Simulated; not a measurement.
# AlN (P6_3mc): C_N, q = 0

How does the lattice of AlN (P6_3mc) respond to C_N at charge 0, and which states lie at the filling edge? The model is a cell of 432 host atoms with 1 N taken out and 1 C put in.

Calculated with an electronic-structure code; plane-wave PAW DFT, PBEsol; relaxation and single points of a defect supercell.

### Step 1. The structure

The cell holds 432 atoms: 216 Al, 215 N and 1 C. Cell: a = 22.029 Å, b = 22.029 Å, c = 17.629 Å, α = 125.1°, β = 125.1°, γ = 94.5°. It derives from AlN (space group P6_3mc). Nearest the centre at fractional (0.508, 0.452, 0.500): C223 at 0.00 Å, Al209 at 1.89 Å, Al228 at 1.89 Å, Al210 at 1.89 Å, Al213 at 1.90 Å, N235 at 3.07 Å, N170 at 3.07 Å, N378 at 3.07 Å.

The host's dielectric constants go in as inputs: (4.50, 4.50, 4.73) for the electrons alone, (8.20, 8.20, 9.74) with the ions, computed on the host (DFPT, PBEsol).

The cell's shortest repeat is 17.6 Å.

The run is spin-polarised, with the moment locked to 1 μB.

### Step 2. Relaxation, PBEsol

Each atom starts 0.04 Å or so off its site in a random direction: a symmetric start keeps its symmetry, and would miss off-centre moves and Jahn–Teller distortions. Forces are taken at the zone centre alone. The electron count is odd, so at least one spin is unpaired; this run locks the moment at 1 μB.

q0_M1.relax/input.yaml

```yaml
crystal:
  lattice:
    - [-4.67041106, 2.69646303, 4.9836768]
    - [4.67041106, -2.69646303, 4.9836768]
    - [1.55680365, 2.69646308, -4.9836768]
  atoms:
    - { symbol: Al, position: [0.416184, 0.08285, 0.0] }
    - { symbol: Al, position: [0.416184, 0.58285, 0.5] }
    - { symbol: Al, position: [0.916184, 0.08285, 0.5] }
    - { symbol: Al, position: [0.916184, 0.58285, 0.0] }
    - { symbol: Al, position: [0.33285, 0.166184, 0.5] }
    - { symbol: Al, position: [0.33285, 0.666184, 0.0] }
    - { symbol: Al, position: [0.83285, 0.166184, 0.0] }
    - { symbol: Al, position: [0.83285, 0.666184, 0.5] }
    - { symbol: "N", position: [0.10715, 0.273816, 0.5] }
    - { symbol: "N", position: [0.10715, 0.773816, 0.0] }
    - { symbol: "N", position: [0.60715, 0.273816, 0.0] }
    - { symbol: "N", position: [0.60715, 0.773816, 0.5] }
    - { symbol: "N", position: [0.023816, 0.35715, 0.0] }
    - { symbol: "N", position: [0.023816, 0.85715, 0.5] }
    - { symbol: "N", position: [0.523816, 0.35715, 0.5] }
    - { symbol: "N", position: [0.523816, 0.85715, 0.0] }
  supercell: [3, 3, 3]
  defects: [{ substitution: { at: 222, symbol: C } }]
basis:
  ecutwfc: 420
  xc_grid: 2
hamiltonian:
  xc: pbesol
  pseudopotentials: { kind: paw, paw: { folder: soft_1 }, xc_functional: pbe }
kpoints:
  mp_grid: { grid: [1, 1, 1] }
magnetization:
  spin_polarized: true
  initial_magnetization: 1
  spin_locking: { lock_magnetization: hard }
scf:
  occupations: { method: fixed }
  max_iter: 60
output:
  forces: true
  charged_corrections:
    epsilon: [4.5, 4.5, 4.73]
    static_epsilon: [8.2, 8.2, 9.74]
    defect_position: [0.507939, 0.452383, 0.5]
relax:
  f_tol: 0.02
  max_steps: 60
  random_displacement: { amplitude: 0.04, seed: 8313 }
checkpoint:
  write: "../q0_M1.relax.run"
  compress: false
  write_wavefunctions: true
  write_every: 100000
```

Started as:

```sh
$ dft run input.yaml --threads 32 --pin off --max-ram 84787MiB --backend cuda --events-out ev --progress --plain --runs-dir out --max-vram 78GiB
```

Numbers of over 12 decimals in the logs are rounded to 6 here.

The program printed:

```text
[... repeated set-up lines and file paths are left out, and long positions are rounded to six places ...]
Engine: dft, aarch64-unknown-linux-gnu
Pseudopotentials: kind: paw
Pseudopotential: Al, paw, valence charge 3, recommended cutoff 420 eV (normal), soft_1/Al.paw
Pseudopotential: N, paw, valence charge 5, recommended cutoff 420 eV (normal), soft_1/N.paw
Pseudopotential: C, paw, valence charge 4, recommended cutoff 420 eV (normal), soft_1/C.paw
Functional definition: PBEsol
  exchange = pbesol_x
  correlation = pbesol_c
[...]
Crystal: 432 atoms, lattice volume = 4518.892 Å³
Basis set: ecut = 420 eV, 88357 PW (Γ), exchange–correlation on 300×300×240 points (8 copies of the dense FFT grid, shifted against one another)
Bands: 1296, of which v1, the nominal top of the filled ones, is band 864 counted from 1 (863 counted from 0)
Symmetry: 1 space group operations
k-points: 1
Non-local potential: Al, projectors of the file, l = 0: 2, l = 1: 2, l = 2: 1
Non-local potential: N, projectors of the file, l = 0: 2, l = 1: 2, l = 2: 1
Non-local potential: C, projectors of the file, l = 0: 2, l = 1: 2, l = 2: 1
PAW form: soft (Blöchl's): semilocal exchange-correlation on the pseudo side does not see the compensation charge
PAW frozen core: Al, regenerated for the run's functional, and the local potential with it (the file was generated under x = pbe(κ = 0.804, μ = 0.219515), c = pbe(β = 0.066725))
PAW frozen core: N, regenerated for the run's functional, and the local potential with it (the file was generated under x = pbe(κ = 0.804, μ = 0.219515), c = pbe(β = 0.066725))
PAW frozen core: C, regenerated for the run's functional, and the local potential with it (the file was generated under x = pbe(κ = 0.804, μ = 0.219515), c = pbe(β = 0.066725))
PAW one-centre angular grid: Al, 110 points (default); XC on 64 Gauss nodes
PAW one-centre angular grid: N, 110 points (default); XC on 64 Gauss nodes
PAW one-centre angular grid: C, 110 points (default); XC on 64 Gauss nodes
Initial density: superposition of atomic densities (chi_scale 0.1, normalization cell, long waves kept (reshape's long-wave potential 0.18 eV rms))
Starting moments: Σ|m| = 1 μB on 432 of 432 sites
Initial wavefunctions: pseudopotential atomic-orbital guess
[...]
Functional: x = pbesol(κ = 0.804, μ = 0.123457), c = pbesol(β = 0.046)
SCF iter   1: F=—  HF=-195840.819908 eV  |Δ(HF+E_count)|=         —  Δρ=6.54e-2 (↑6.54e-2 ↓6.52e-2)  dr2=9.63e2  dr2_m=8.70e-3  M=1.000 μB ∫|m|=1.008 μB  Hψ=7968
preconditioner: auto → Resta (q_TF=auto, 2.324 Å⁻¹)  ε∞=3.6  [insulator: Δε(μ)=0.112 eV  Ē_g=14.211 eV  n_scr=950 (ndim 8)  ℏωp=23.0 eV  f_vac=0.000  ε∞_Penn≈3.6]
spin=Collinear: Resta preconditioning applied to the charge; magnetization (m = ρ↑ − ρ↓) channel mixes plain (no charge-response kernel on spin).
SCF iter   2: F=—  HF=-195613.841908 eV  |Δ(HF+E_count)|=    2.27e2  Δρ=3.18e-2 (↑3.18e-2 ↓3.16e-2)  dr2=2.29e2  dr2_m=2.83e-3  M=1.000 μB ∫|m|=1.024 μB  Hψ=4346
[...]
SCF iter  10: F=-195543.432859 eV  HF=-195543.432861 eV  |Δ(HF+E_count)|=   1.42e-5  Δρ=6.11e-6 (↑5.26e-6 ↓6.11e-6)  dr2=5.32e-6  dr2_m=8.70e-8  M=1.000 μB ∫|m|=1.096 μB  Hψ=6873
SCF 1 converged in 10 iterations: F = -195543.432859 eV  dr2 = 5.32e-6
  greatest PAW one-centre occupation: 0.791 electrons in one spin orbital (limit 2), on the N atom at site 299 (counted from 0), in its partial waves of l = 0
relax step   1: F+E_penalty+E_count = -195543.43285861 eV  Δ(F+E_penalty+E_count) = +0.000e0 eV  max|allowed force component| = 1.724e0 eV/Å  Δτ_max = 0.0000 Å  (10 SCF iters, dr2 threshold 1.00e-5 eV, accepted)
[... the SCF cycles and remarks between the steps are left out from here to the last step ...]
relax step   2: F+E_penalty+E_count = -195548.60677734 eV  Δ(F+E_penalty+E_count) = -5.174e0 eV  max|allowed force component| = 1.001e0 eV/Å  Δτ_max = 0.0583 Å  (6 SCF iters, dr2 threshold 1.00e-4 eV, accepted)
relax step   3: F+E_penalty+E_count = -195550.24370752 eV  Δ(F+E_penalty+E_count) = -1.637e0 eV  max|allowed force component| = 1.716e0 eV/Å  Δτ_max = 0.2000 Å  (7 SCF iters, dr2 threshold 6.26e-5 eV, accepted)
relax step   4: F+E_penalty+E_count = -195550.83150536 eV  Δ(F+E_penalty+E_count) = -5.878e-1 eV  max|allowed force component| = 1.165e0 eV/Å  Δτ_max = 0.1854 Å  (6 SCF iters, dr2 threshold 1.00e-4 eV, accepted)
relax step   5: F+E_penalty+E_count = -195550.75301494 eV  Δ(F+E_penalty+E_count) = +7.849e-2 eV  max|allowed force component| = 1.410e0 eV/Å  Δτ_max = 0.1913 Å  (6 SCF iters, dr2 threshold 1.00e-4 eV, rejected (line search))
relax step   6: F+E_penalty+E_count = -195550.85300578 eV  Δ(F+E_penalty+E_count) = -2.150e-2 eV  max|allowed force component| = 5.253e-1 eV/Å  Δτ_max = 0.0956 Å  (9 SCF iters, accepted)
relax step   7: F+E_penalty+E_count = -195550.87790980 eV  Δ(F+E_penalty+E_count) = -2.490e-2 eV  max|allowed force component| = 3.290e-1 eV/Å  Δτ_max = 0.0681 Å  (6 SCF iters, dr2 threshold 5.61e-5 eV, accepted)
relax step   8: F+E_penalty+E_count = -195550.88948184 eV  Δ(F+E_penalty+E_count) = -1.157e-2 eV  max|allowed force component| = 7.219e-2 eV/Å  Δτ_max = 0.0199 Å  (5 SCF iters, dr2 threshold 2.20e-5 eV, accepted)
relax step   9: F+E_penalty+E_count = -195550.89009741 eV  Δ(F+E_penalty+E_count) = -6.156e-4 eV  max|allowed force component| = 2.752e-2 eV/Å  Δτ_max = 0.0055 Å  (7 SCF iters, accepted)
relax step  10: F+E_penalty+E_count = -195550.89054688 eV  Δ(F+E_penalty+E_count) = -4.495e-4 eV  max|allowed force component| = 2.298e-2 eV/Å  Δτ_max = 0.0066 Å  (7 SCF iters, accepted)
relax step  11: F+E_penalty+E_count = -195550.89094759 eV  Δ(F+E_penalty+E_count) = -4.007e-4 eV  max|allowed force component| = 3.117e-2 eV/Å  Δτ_max = 0.0097 Å  (7 SCF iters, accepted)
relax step  12: F+E_penalty+E_count = -195550.89119194 eV  Δ(F+E_penalty+E_count) = -2.444e-4 eV  max|allowed force component| = 2.046e-2 eV/Å  Δτ_max = 0.0076 Å  (6 SCF iters, dr2 threshold 6.78e-7 eV, accepted)
[...]
SCF iter   1: F=—  HF=-195550.892631 eV  |Δ(HF+E_count)|=         —  Δρ=3.22e-4 (↑1.09e-4 ↓3.22e-4)  dr2=5.79e-3  dr2_m=9.16e-4  M=1.000 μB ∫|m|=1.102 μB  Hψ=5578
[...]
SCF iter   2: F=—  HF=-195550.892260 eV  |Δ(HF+E_count)|=   3.70e-4  Δρ=2.25e-4 (↑7.63e-5 ↓2.25e-4)  dr2=2.44e-3  dr2_m=4.96e-4  M=1.000 μB ∫|m|=1.103 μB  Hψ=3906
SCF iter   3: F=—  HF=-195550.892420 eV  |Δ(HF+E_count)|=   1.60e-4  Δρ=8.82e-5 (↑2.42e-5 ↓8.82e-5)  dr2=3.96e-4  dr2_m=8.31e-5  M=1.000 μB ∫|m|=1.103 μB  Hψ=3888
SCF iter   4: F=—  HF=-195550.892270 eV  |Δ(HF+E_count)|=   1.50e-4  Δρ=1.74e-5 (↑1.06e-5 ↓1.74e-5)  dr2=1.65e-5  dr2_m=5.30e-6  M=1.000 μB ∫|m|=1.103 μB  Hψ=4014
SCF iter   5: F=—  HF=-195550.891235 eV  |Δ(HF+E_count)|=   1.03e-3  Δρ=5.50e-6 (↑4.49e-6 ↓5.50e-6)  dr2=4.20e-6  dr2_m=1.52e-7  M=1.000 μB ∫|m|=1.103 μB  Hψ=4112
SCF iter   6: F=—  HF=-195550.891234 eV  |Δ(HF+E_count)|=   8.14e-7  Δρ=1.39e-6 (↑1.32e-6 ↓1.39e-6)  dr2=3.02e-7  dr2_m=2.88e-9  M=1.000 μB ∫|m|=1.103 μB  Hψ=3461
SCF iter   7: F=-195550.891234 eV  HF=-195550.891234 eV  |Δ(HF+E_count)|=   4.33e-8  Δρ=4.25e-7 (↑2.98e-7 ↓4.25e-7)  dr2=1.63e-8  dr2_m=1.12e-9  M=1.000 μB ∫|m|=1.103 μB  Hψ=5624
SCF 13 converged in 7 iterations: F = -195550.891234 eV  dr2 = 1.63e-8
relax step  13: F+E_penalty+E_count = -195550.89123410 eV  Δ(F+E_penalty+E_count) = -4.217e-5 eV  max|allowed force component| = 1.144e-2 eV/Å  Δτ_max = 0.0110 Å  (7 SCF iters, accepted)
[...]
NSCF: frozen V_eff on 1 k-points
the band table was solved once a step of the walk had ended and its energy, with any forces and stress, was formed, with the checks that follow a solve (14105 applications of the Hamiltonian). They found nothing against the state; [...]
SCF converged after 7 iterations
Stability checked in part: among states of this total moment the steps that led to this state did not find it unstable. No probe was made; neither looks for a lower state of another moment (fixed_total_moment; see scf.lower_state_search)
Magnetization: 1.0000 μB (864.0000 up, 863.0000 down)
Absolute magnetization: 1.1057 μB (∫|ρ↑−ρ↓|, with the PAW one-centre terms)
Spin contamination: 0.0023 ħ² per cell (⟨S²⟩ above its minimum at these occupations)
Per-site moments (μB) at R_I (Å): [(-7.573523079673929e-6, 0.779987), (-5.629357844038409e-6, 0.779925), (-3.355830876100577e-7, 0.779852), [... 6 left out ...]
Free energy (F): -195550.891234 eV
Harris-Foulkes:  -195550.891234 eV  (|F-HF|=5.21e-9)
Internal energy: -195550.891234 eV  (E = F + TS)
E sigma→0 (E₀):  -195550.891234 eV
Fermi energy:    7.345906 (↑ 7.183678, ↓ 7.345906) eV
--- Per-component energies (eV) ---
  E_band       = 3079.147150
  E_kinetic    = 33653.836818
  E_local      = -45162.135298  (includes V_loc(G=0)·N_el)
  E_nonlocal   = 9676.191750
  E_hartree    = 16548.132790
  E_xc         = -21154.393483
  E_vxc        = -22987.830159  (∫ρ·V_xc dr)
  E_paw        = -125332.294748  (= ΣΔE_a)
  E_vpaw       = -5197.363570  (= ΣTr[D̂ρ^β])
  E_aug_tail   = 0.180512  (compensation charges beyond the density's cutoff)
  E_ewald      = -63790.605958
  E_core_change = 10.196382  (= ΣΔE_core)
  E_smearing   = -0.000000  (= −TS)
  E_closure    = 0.000000  (closes the sum)
  Σ components = -195550.891234   (vs F -195550.891234, Δ=0.00e0)
--- Forces (eV/Å), atoms counted from 1 ---
  atom   1  Al     0.00274843    -0.00083903    -0.00007544
  atom   2  Al    -0.00303845     0.00308251    -0.00173097
  [... 4 atoms left out ...]
  [... 426 more lines of this table ...]
  max |Σ_I F_I| component: 1.54e-5 eV/Å
--- Band table (eV) ---
  k-point 0 ↑: bands = ["-8.1149", "-7.7694", "-7.7658", "-7.7057", "-7.6966", "-7.6726", "-7.6721", "-7.6690", "-7.6689", "-7.6666", [... rest cut ...]
  k-point 0 ↓: bands = ["-8.1132", "-7.7684", "-7.7641", "-7.7025", "-7.6962", "-7.6712", "-7.6696", "-7.6688", "-7.6683", "-7.6660", [... rest cut ...]
--- Relaxed structure (13 steps of the walk, 12 accepted, 0 SCFs on fresh bases) ---
  F+E_penalty+E_count = -195550.89123410 eV   max|allowed force component| = 1.144e-2 eV/Å
  atoms:
    - { symbol: Al, position: [0.138533, 0.027259, -0.000421] }
    - { symbol: Al, position: [0.138767, 0.194308, 0.166536] }
    [... 4 atoms left out ...]
  [... 426 more lines of this table ...]
```

Run time: 66 s. Hardware: 1 × NVIDIA GB200 with 32 threads of Arm Neoverse V2, shared host; peak memory 7.2 GiB; 4.5 min of CPU time.

Relaxation path:

| step | energy less that of the first step (eV) | largest force component (eV/Å) |
| --- | --- | --- |
| 1 | 0.0000 | 1.7242 |
| 2 | -5.1739 | 1.0012 |
| 3 | -6.8108 | 1.7162 |
| 4 | -7.3986 | 1.1645 |
| 5 | -7.3202 | 1.4103 |
| 6 | -7.4201 | 0.5253 |
| 7 | -7.4451 | 0.3290 |
| 8 | -7.4566 | 0.0722 |
| 9 | -7.4572 | 0.0275 |
| 10 | -7.4577 | 0.0230 |
| 11 | -7.4581 | 0.0312 |
| 12 | -7.4583 | 0.0205 |
| 13 | -7.4584 | 0.0114 |

Relaxation step 5 was tried and not accepted.

The atoms that moved most (Å, from the sites as typed, ahead of the random displacement):

| atom | dx | dy | dz | length |
| --- | --- | --- | --- | --- |
| C223 | 0.003 | -0.002 | 0.089 | 0.089 |
| Al228 | 0.002 | 0.072 | -0.013 | 0.073 |
| Al209 | -0.062 | -0.038 | -0.011 | 0.073 |
| Al210 | 0.063 | -0.036 | -0.003 | 0.072 |
| N158 | -0.026 | -0.039 | -0.001 | 0.047 |
| N382 | 0.021 | 0.042 | -0.002 | 0.047 |
| N221 | 0.026 | -0.038 | 0.001 | 0.046 |
| N240 | 0.046 | -0.004 | 0.001 | 0.046 |

The largest force component ends at 0.0114 eV/Å, within the tolerance of 0.02 eV/Å. The energy fell by 7.46 eV, counted from the randomly displaced start.

Neighbours of C223 at the end:

| atom | distance (Å) |
| --- | --- |
| Al210 | 1.932 |
| Al209 | 1.934 |
| Al228 | 1.934 |
| Al213 | 2.028 |
| Al216 | 2.952 |
| N378 | 3.016 |
| N219 | 3.017 |
| N220 | 3.022 |

### Step 3. Single point on the relaxed structure

q0_M1.gamma/input.yaml

```yaml
crystal:
  checkpoint: "../q0_M1.relax.run"
  host: checkpoint
basis:
  ecutwfc: 420
  xc_grid: 2
hamiltonian:
  xc: pbesol
  pseudopotentials: { kind: paw, paw: { folder: soft_1 }, xc_functional: pbe }
kpoints:
  mp_grid: { grid: [1, 1, 1] }
magnetization:
  spin_polarized: true
  initial_magnetization: 1
  spin_locking: { lock_magnetization: hard }
scf:
  occupations: { method: fixed }
  max_iter: 60
output:
  forces: true
  charged_corrections:
    epsilon: [4.5, 4.5, 4.73]
    static_epsilon: [8.2, 8.2, 9.74]
    defect_position: [0.507939, 0.452383, 0.5]
  eigenvalues: true
checkpoint:
  read: "../q0_M1.relax.run"
  write: "../q0_M1.gamma.run"
  compress: false
  write_wavefunctions: false
  write_every: 100000
```

The program printed:

```text
[...]
crystal.checkpoint: the structure is that of <dir>, a `relax` run, at its step 13: its result, under pbesol at a charge of 0 e; 432 atoms read, 0 with a starting moment; crystal.structure_sha256 for this input is
[...]
device memory: the entry about to start is reckoned to put 27.6 GiB on a device that reports 180.7 GiB free (of which the cap on the GPU budget leaves the run 78.0 GiB)
GPU FFT provider: cuFFT
GPU libraries: cuBLAS 13.8.1, cuFFT 12.4.0, cuSOLVER 12.3.2
GPU matrix products: emulated (plane waves: as basis.precision tells), large ones in fixed point in workspaces of 1.00 GiB
Crystal: 432 atoms, lattice volume = 4518.892 Å³
Basis set: ecut = 420 eV, 88357 PW (Γ), exchange–correlation on 300×300×240 points (8 copies of the dense FFT grid, shifted against one another)
Bands: 1296, of which v1, the nominal top of the filled ones, is band 864 counted from 1 (863 counted from 0)
Symmetry: 1 space group operations
[...]
k-points: 1
[...]
Stability of the state it starts from, as read at its close in the collinear treatment: not read negative (Ritz values of 1 − χ₀K, real part plus size of imaginary part, from 0.74 to 0.96, by its mixing steps under no symmetry); [...]
Starting moments: Σ|m| = 1 μB on 432 of 432 sites; this step starts from the density that it was given
[...]
GPU buffer pool allocated for 2700000 grid points (all kernels)
GPU transforms: local potential and band sums: pruned to the plane-wave sphere, on 150×150×120
[...]
SCF iter   1: F=—  HF=-195550.891234 eV  |Δ(HF+E_count)|=         —  Δρ=4.25e-7 (↑2.98e-7 ↓4.25e-7)  dr2=1.63e-8  dr2_m=1.12e-9  M=1.000 μB ∫|m|=1.103 μB  Hψ=5950
[...]
SCF iter   2: F=-195550.891234 eV  HF=-195550.891234 eV  |Δ(HF+E_count)|=  6.98e-10  Δρ=3.11e-7 (↑1.81e-7 ↓3.11e-7)  dr2=6.16e-9  dr2_m=8.08e-10  M=1.000 μB ∫|m|=1.103 μB  Hψ=4969
SCF 1 converged in 2 iterations: F = -195550.891234 eV  dr2 = 6.16e-9
[...]
SCF converged after 2 iterations
[...]
Magnetization: 1.0000 μB (864.0000 up, 863.0000 down)
Absolute magnetization: 1.1057 μB (∫|ρ↑−ρ↓|, with the PAW one-centre terms)
[...]
Per-site moments (μB) at R_I (Å): [(-7.573926175776482e-6, 0.779987), (-5.6296177763298376e-6, 0.779925), (-3.3561943012645305e-7, 0.779852), [... 6 left out ...]
Free energy (F): -195550.891234 eV
[...]
Internal energy: -195550.891234 eV  (E = F + TS)
E sigma→0 (E₀):  -195550.891234 eV
Fermi energy:    7.345911 (↑ 7.183682, ↓ 7.345911) eV
[...]
--- Forces (eV/Å), atoms counted from 1 ---
  atom   1  Al     0.00274682    -0.00083881    -0.00007506
  atom   2  Al    -0.00303859     0.00308325    -0.00173166
  [... 4 atoms left out ...]
  [... 426 more lines of this table ...]
  max |Σ_I F_I| component: 1.29e-5 eV/Å
--- Band table (eV) ---
[...]
```

Run time: 5.8 s. Hardware: 1 × NVIDIA GB200 with 32 threads; peak memory 4.1 GiB; 20 s of CPU time.

The largest moments in the atoms' spheres: C223 0.32, N378 0.05, N219 0.04, N220 0.04, N217 0.04, N170 0.03 μB.

[end of part 1 of 2]

[Logs are printed without paths, hosts, clocks, repeated set-up lines and the standing remarks that a program may print on its own settings, such as how far it seeks lower states.]

[Hosts, paths, dates, database ids (printed as entryN), source tags and the programs' standing remarks are cut or masked in the printed files.]

[A defect's name tells the site on which it was built; relaxed atoms can leave that site.]

[For some hosts the program warned that the k-mesh of the response run may be too coarse for force constants and the static dielectric constant; such warnings are not shown here.]
